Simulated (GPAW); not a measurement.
# AlP: what the settings do to the optical spectrum, part 2 of 2

How far do the settings move the optical read-outs of AlP? The cell comes from an older database entry, whose edges can differ from later determinations, mostly by under a per cent.

GPAW 26.7.0; DFT, LDA, plane-wave PAW (GPAW data sets), scalar-relativistic, RPA, optical limit.

So far, electronic dielectric constant ε∞, mean over x, y and z (by symmetry where fewer were run): step 4 (dielectric function, RPA) 7.97.

The database entry behind the starting cell differs from later determinations by our own check (0.1 to 0.3 % short, probably kX units), so it need not match the best structure at ambient conditions.

## (8) Bootstrap kernel with scissors of 1 eV

A long-range kernel whose strength is iterated with ε.

This step: DFT, LDA, plane-wave PAW (GPAW data sets), scalar-relativistic, linear-response TDDFT with the bootstrap kernel, optical limit (GPAW 26.7.0).

File df.py:

```python
from gpaw.response.df import DielectricFunction

df = DielectricFunction('full.gpw', frequencies={'type': 'nonlinear', 'domega0': 0.03, 'omega2': 8},
                        ecut=50,
                        eta=0.15,
                        nbands=26,
                        eshift=1,
                        txt='df.txt')
for direction in ['x']:
    df.get_dielectric_function(xc='Bootstrap', direction=direction, filename=f'df_{direction}.csv')
```

Launch:

```sh
$ OMP_NUM_THREADS=1 python df.py
```

Numbers of over 12 decimals in the logs are rounded to 6 here.

The log of the run:

```text
Using integrator: PointIntegrator
NonLinearFrequencyDescriptor(from 0.000 to 45.181 eV, 452 points)
Nonperiodic BCs:  [False False False]
Using integrator: PointIntegrator
NonLinearFrequencyDescriptor(from 0.000 to 45.181 eV, 452 points)
Nonperiodic BCs:  [False False False]

Calculating chi0 body with:
    Ground state adapter containing:
    Number of spins: 1
    Number of kpoints: 4096
    Number of irreducible kpoints: 145
    Number of completely occupied states: 4
    Number of partially occupied states: 4

    Linear response parametrization:
    q_c: [0.0, 0.0, 0.0]
[...]
Calculating chi0 optical extensions with:
    Ground state adapter containing:
    Number of spins: 1
    Number of kpoints: 4096
    Number of irreducible kpoints: 145
    Number of completely occupied states: 4
    Number of partially occupied states: 4

    Linear response parametrization:
    Number of frequency points: 452
    Planewave cutoff: 50.0
    Number of bands: 26
    Number of planewaves: 27
    Broadening (eta): 0.15
Integrating chi0 head and wings.

Symmetries of q_c:
    Direct symmetries (Uq -> q): 24
    Indirect symmetries (TUq -> q): 24
In total 48 allowed symmetries.

145 groups of equivalent kpoints. 96.4599609375% reduction.

Integral kind: spectral function wings
```

Elapsed: 7.5 s, on 1 thread of Arm Neoverse V1, shared host; peak memory 0.22 GiB.

This step gave:

```
electronic dielectric constant ε∞, mean over x, y and z (by symmetry where fewer were run) : 7.626
main peak of Im epsilon, first axis                                                        : 5.197 eV
```

The runs together. Table of Im ε by photon energy; read off at these points:

| photon energy (eV) | base run | bootstrap kernel with scissors of 1 eV |
| --- | --- | --- |
| 0.0 | 0 | 0 |
| 1.0 | 0.100 | 0.0690 |
| 2.0 | 0.289 | 0.176 |
| 3.0 | 1.17 | 0.440 |
| 4.0 | 15.0 | 2.03 |
| 4.4 | 22.9 | 8.14 |
| 5.0 | 12.7 | 26.4 |
| 5.2 | 10.5 | 28.9 |
| 6.0 | 9.64 | 9.90 |
| 7.0 | 4.72 | 7.85 |
| 8.0 | 3.40 | 3.98 |
| 9.0 | 2.33 | 3.00 |
| 10.0 | 1.60 | 2.11 |
| 11.0 | 1.13 | 1.47 |
| 12.0 | 0.707 | 1.05 |
| 13.0 | 0.574 | 0.670 |
| 14.0 | 0.388 | 0.552 |
| 15.0 | 0.336 | 0.378 |
| 16.0 | 0.303 | 0.330 |
| 17.0 | 0.296 | 0.300 |
| 18.0 | 0.242 | 0.293 |
| 19.0 | 0.170 | 0.242 |

ε∞ goes from 7.97 to 7.63 and the main peak goes from 4.36 to 5.20 eV, at about the same cost with the bands' step included (this step alone took 7.5 s, against 7.4 s). Kernel and scissors change together here, so their effects are mixed.

## (9) Coarser mesh, 8×8×8

A change of the response mesh tests the sum over the zone.

This step: DFT, LDA, plane-wave PAW (GPAW data sets), scalar-relativistic, bands at fixed density (GPAW 26.7.0).

File nscf.py:

```python
from ase.dft.bandgap import bandgap
from gpaw import GPAW, FermiDirac

calc = GPAW('gs.gpw').fixed_density(kpts={'size': (8, 8, 8), 'gamma': True}, nbands=32, convergence={'bands': 26},
                                    occupations=FermiDirac(0.001), txt='nscf.txt')
print('gap (eV)', bandgap(calc, output=None)[0])
print('direct gap (eV)', bandgap(calc, direct=True, output=None)[0])
print('top band over the Fermi level (eV)', min(calc.get_eigenvalues(kpt=k)[25] for k in range(len(calc.get_ibz_k_points()))) - calc.get_fermi_level())
calc.write('full.gpw', mode='all')
```

Launch:

```sh
$ OMP_NUM_THREADS=1 python nscf.py
```

The log of the run:

```text
Diagonalizing LCAO Hamiltonian
Converting LCAO to pw mode
convergence criteria:
- Maximum integral of absolute [eigenst]ate change: 4e-08 eV^2 / valence electron
maximum number of iterations: 150

SCF iterations
|iter     |      energy | eigst |  dens |
|iter:   1||             | +3.43 |       |
|iter:   2||             | +1.69 |       |
|iter:   3||             | -0.47 |       |
[...]
|iter:   7||             | -6.27 |       |
|iter:   8||             | -7.24 |       |
|iter:   9||             | -7.80c|       |
SCF steps: 9
  __  _  _
 | _ |_)|_||  |
 |__||  | ||/\| - 26.7.0

Versions:
  Python: 3.12.14
  ASE:    3.29.0
  Numpy:  2.5.5
  Scipy:  1.18.1
  Libxc:  7.0.0

Input parameters:
  mode=PW(ecut=450.000000),
  convergence={'bands': 26},
  gpts=array([20, 20, 20]),
  kpts=MonkhorstPack(size=(8, 8, 8), gamma=True),
  maxiter=150,
  nbands=32,
  occupations=Occupations(name='fermi-dirac', width=0.001, fixmagmom=False),
  parallel={},
  xc=XC(name='LDA')

--- standard output ---
gap (eV) 1.435707
direct gap (eV) 3.155041
top band over the Fermi level (eV) 28.230772
```

Run time: 12 s. Hardware: 1 thread; peak memory 0.15 GiB.

Against step 3 (now k-mesh 8×8×8), the gap on the k-mesh stays at 1.44 eV.

## (10) Dielectric function on the coarser mesh, 8×8×8

The spectrum is a sum over the zone, so the mesh is the first thing to converge.

This step: DFT, LDA, plane-wave PAW (GPAW data sets), scalar-relativistic, RPA, optical limit (GPAW 26.7.0).

File df.py:

```python
from gpaw.response.df import DielectricFunction

df = DielectricFunction('full.gpw', frequencies={'type': 'nonlinear', 'domega0': 0.03, 'omega2': 8},
                        ecut=50,
                        eta=0.15,
                        nbands=26,
                        txt='df.txt')
for direction in ['x']:
    df.get_dielectric_function(xc='RPA', direction=direction, filename=f'df_{direction}.csv')
```

Launch:

```sh
$ OMP_NUM_THREADS=1 python df.py
```

The log of the run:

```text
Using integrator: PointIntegrator
NonLinearFrequencyDescriptor(from 0.000 to 44.519 eV, 450 points)
Nonperiodic BCs:  [False False False]
Using integrator: PointIntegrator
NonLinearFrequencyDescriptor(from 0.000 to 44.519 eV, 450 points)
Nonperiodic BCs:  [False False False]

Calculating chi0 body with:
    Ground state adapter containing:
    Number of spins: 1
    Number of kpoints: 512
    Number of irreducible kpoints: 29
    Number of completely occupied states: 4
    Number of partially occupied states: 4

    Linear response parametrization:
    q_c: [0.0, 0.0, 0.0]
[...]
Calculating chi0 optical extensions with:
    Ground state adapter containing:
    Number of spins: 1
    Number of kpoints: 512
    Number of irreducible kpoints: 29
    Number of completely occupied states: 4
    Number of partially occupied states: 4

    Linear response parametrization:
    Number of frequency points: 450
    Planewave cutoff: 50.0
    Number of bands: 26
    Number of planewaves: 27
    Broadening (eta): 0.15
Integrating chi0 head and wings.

Symmetries of q_c:
    Direct symmetries (Uq -> q): 24
    Indirect symmetries (TUq -> q): 24
In total 48 allowed symmetries.

29 groups of equivalent kpoints. 94.3359375% reduction.

Integral kind: spectral function wings
```

Wall time 3 s (1 thread); peak memory 0.21 GiB.

Numbers from this step:

| Property | Result |
| --- | --- |
| electronic dielectric constant ε∞, mean over x, y and z (by symmetry where fewer were run) | 8.217 |
| centre of weight of the strongest loss peak in the window | 16.68 eV |

The sum runs over mesh points 0.25 Å⁻¹ apart with no interpolation, so peaks are partly noise of the mesh and static values carry its error.

The runs together. The Im ε by photon energy; read off at these points:

| photon energy (eV) | base run | dielectric function on the coarser mesh, 8×8×8 |
| --- | --- | --- |
| 0.00 | 0 | 0 |
| 0.50 | 0.0463 | 0.0507 |
| 1.00 | 0.100 | 0.110 |
| 1.50 | 0.173 | 0.193 |
| 2.00 | 0.289 | 0.331 |
| 2.50 | 0.515 | 0.626 |
| 3.00 | 1.17 | 1.80 |
| 3.50 | 5.39 | 9.52 |
| 4.00 | 15.0 | 13.6 |
| 4.33 | 23.0 | 29.1 |
| 4.38 | 23.1 | 28.1 |
| 4.50 | 21.8 | 22.8 |
| 5.00 | 12.7 | 7.99 |
| 5.50 | 12.0 | 12.9 |
| 6.00 | 9.64 | 11.1 |
| 6.50 | 5.87 | 7.93 |
| 7.00 | 4.72 | 5.18 |
| 7.50 | 4.05 | 3.21 |
| 8.00 | 3.40 | 2.30 |
| 8.50 | 2.58 | 3.09 |
| 9.00 | 2.33 | 2.26 |
| 9.50 | 1.96 | 2.08 |
| 10.00 | 1.60 | 1.56 |
| 10.50 | 1.31 | 1.69 |
| 11.00 | 1.13 | 0.879 |
| 11.50 | 0.871 | 0.979 |
| 12.00 | 0.707 | 0.731 |
| 12.50 | 0.624 | 0.536 |
| 13.00 | 0.574 | 0.468 |
| 13.50 | 0.415 | 0.389 |
| 14.00 | 0.388 | 0.476 |
| 14.50 | 0.368 | 0.407 |
| 15.00 | 0.336 | 0.326 |
| 15.50 | 0.314 | 0.306 |
| 16.00 | 0.303 | 0.304 |
| 16.50 | 0.324 | 0.283 |
| 17.00 | 0.296 | 0.303 |
| 17.50 | 0.248 | 0.237 |
| 18.00 | 0.242 | 0.234 |
| 18.50 | 0.228 | 0.235 |
| 19.00 | 0.170 | 0.214 |
| 19.50 | 0.166 | 0.159 |

ε∞ goes from 7.97 to 8.22 and the centre of weight of the strongest loss peak goes from 16.6 to 16.7 eV, in 24 % of the base run's time with the bands' step included (this step alone took 3 s, against 7.4 s).

## (11) Runs side by side

Times include the step that made the bands; memory is that of the last step alone.

Times are for 1 thread of Arm Neoverse V1, shared host. The series side by side:

| no. | run | electronic dielectric constant ε∞, mean over x, y and z (by symmetry where fewer were run) | time | memory (GiB) |
| --- | --- | --- | --- | --- |
| 1 | dielectric function, RPA | 7.973 | 64 s | 0.22 |
| 2 | tetrahedron sum | 7.908 | 68 s | 0.22 |
| 3 | local-field cutoff, 15 eV | 9.030 | 64 s | 0.2 |
| 4 | broadening, 0.3 eV | 7.953 | 64 s | 0.22 |
| 5 | bootstrap kernel with scissors of 1 eV | 7.626 | 64 s | 0.22 |
| 6 | dielectric function on the coarser mesh, 8×8×8 (k not converged) | 8.217 | 15 s | 0.21 |

## (12) Summary of results

- electronic dielectric constant ε∞, mean over x, y and z (by symmetry where fewer were run) (RPA): 7.97
- main peak of Im epsilon, first axis: 4.36 eV
- centre of weight of the strongest loss peak in the window, first axis: 16.6 eV

What this shows: ε∞ moves most in “local-field cutoff, 15 eV” (+13 %), “bootstrap kernel with scissors of 1 eV” (-4 %) and “dielectric function on the coarser mesh, 8×8×8” (+3 %). It changes by under 1 % in “tetrahedron sum” and “broadening, 0.3 eV”. On the mesh the gap is 1.44 eV and the least direct gap 3.16 eV, so on this mesh the band edges lie at different points. Across the runs of step 11 the electronic dielectric constant ε∞, mean over x, y and z (by symmetry where fewer were run) runs from 7.63 (bootstrap kernel with scissors of 1 eV) to 9.03 (local-field cutoff, 15 eV), while the wall time spans a factor of 4.4. In the base spectrum excitons and phonon-assisted transitions are missing; LDA gaps are as a rule too small, which pulls the onset down and ε∞ up. Long-range and bootstrap kernels model the attraction of electron and hole only roughly. The sum runs over mesh points, so small or evenly spaced maxima can still be ripples of the mesh.

[Machine, clock and banner lines and Python warnings are left out of the logs.]

[Logs are printed without paths, hosts, clocks, repeated set-up lines and the standing remarks that a program may print on its own settings, such as how far it seeks lower states.]

[Hosts, paths, dates, database ids (printed as entryN), source tags and the programs' standing remarks are cut or masked in the printed files.]
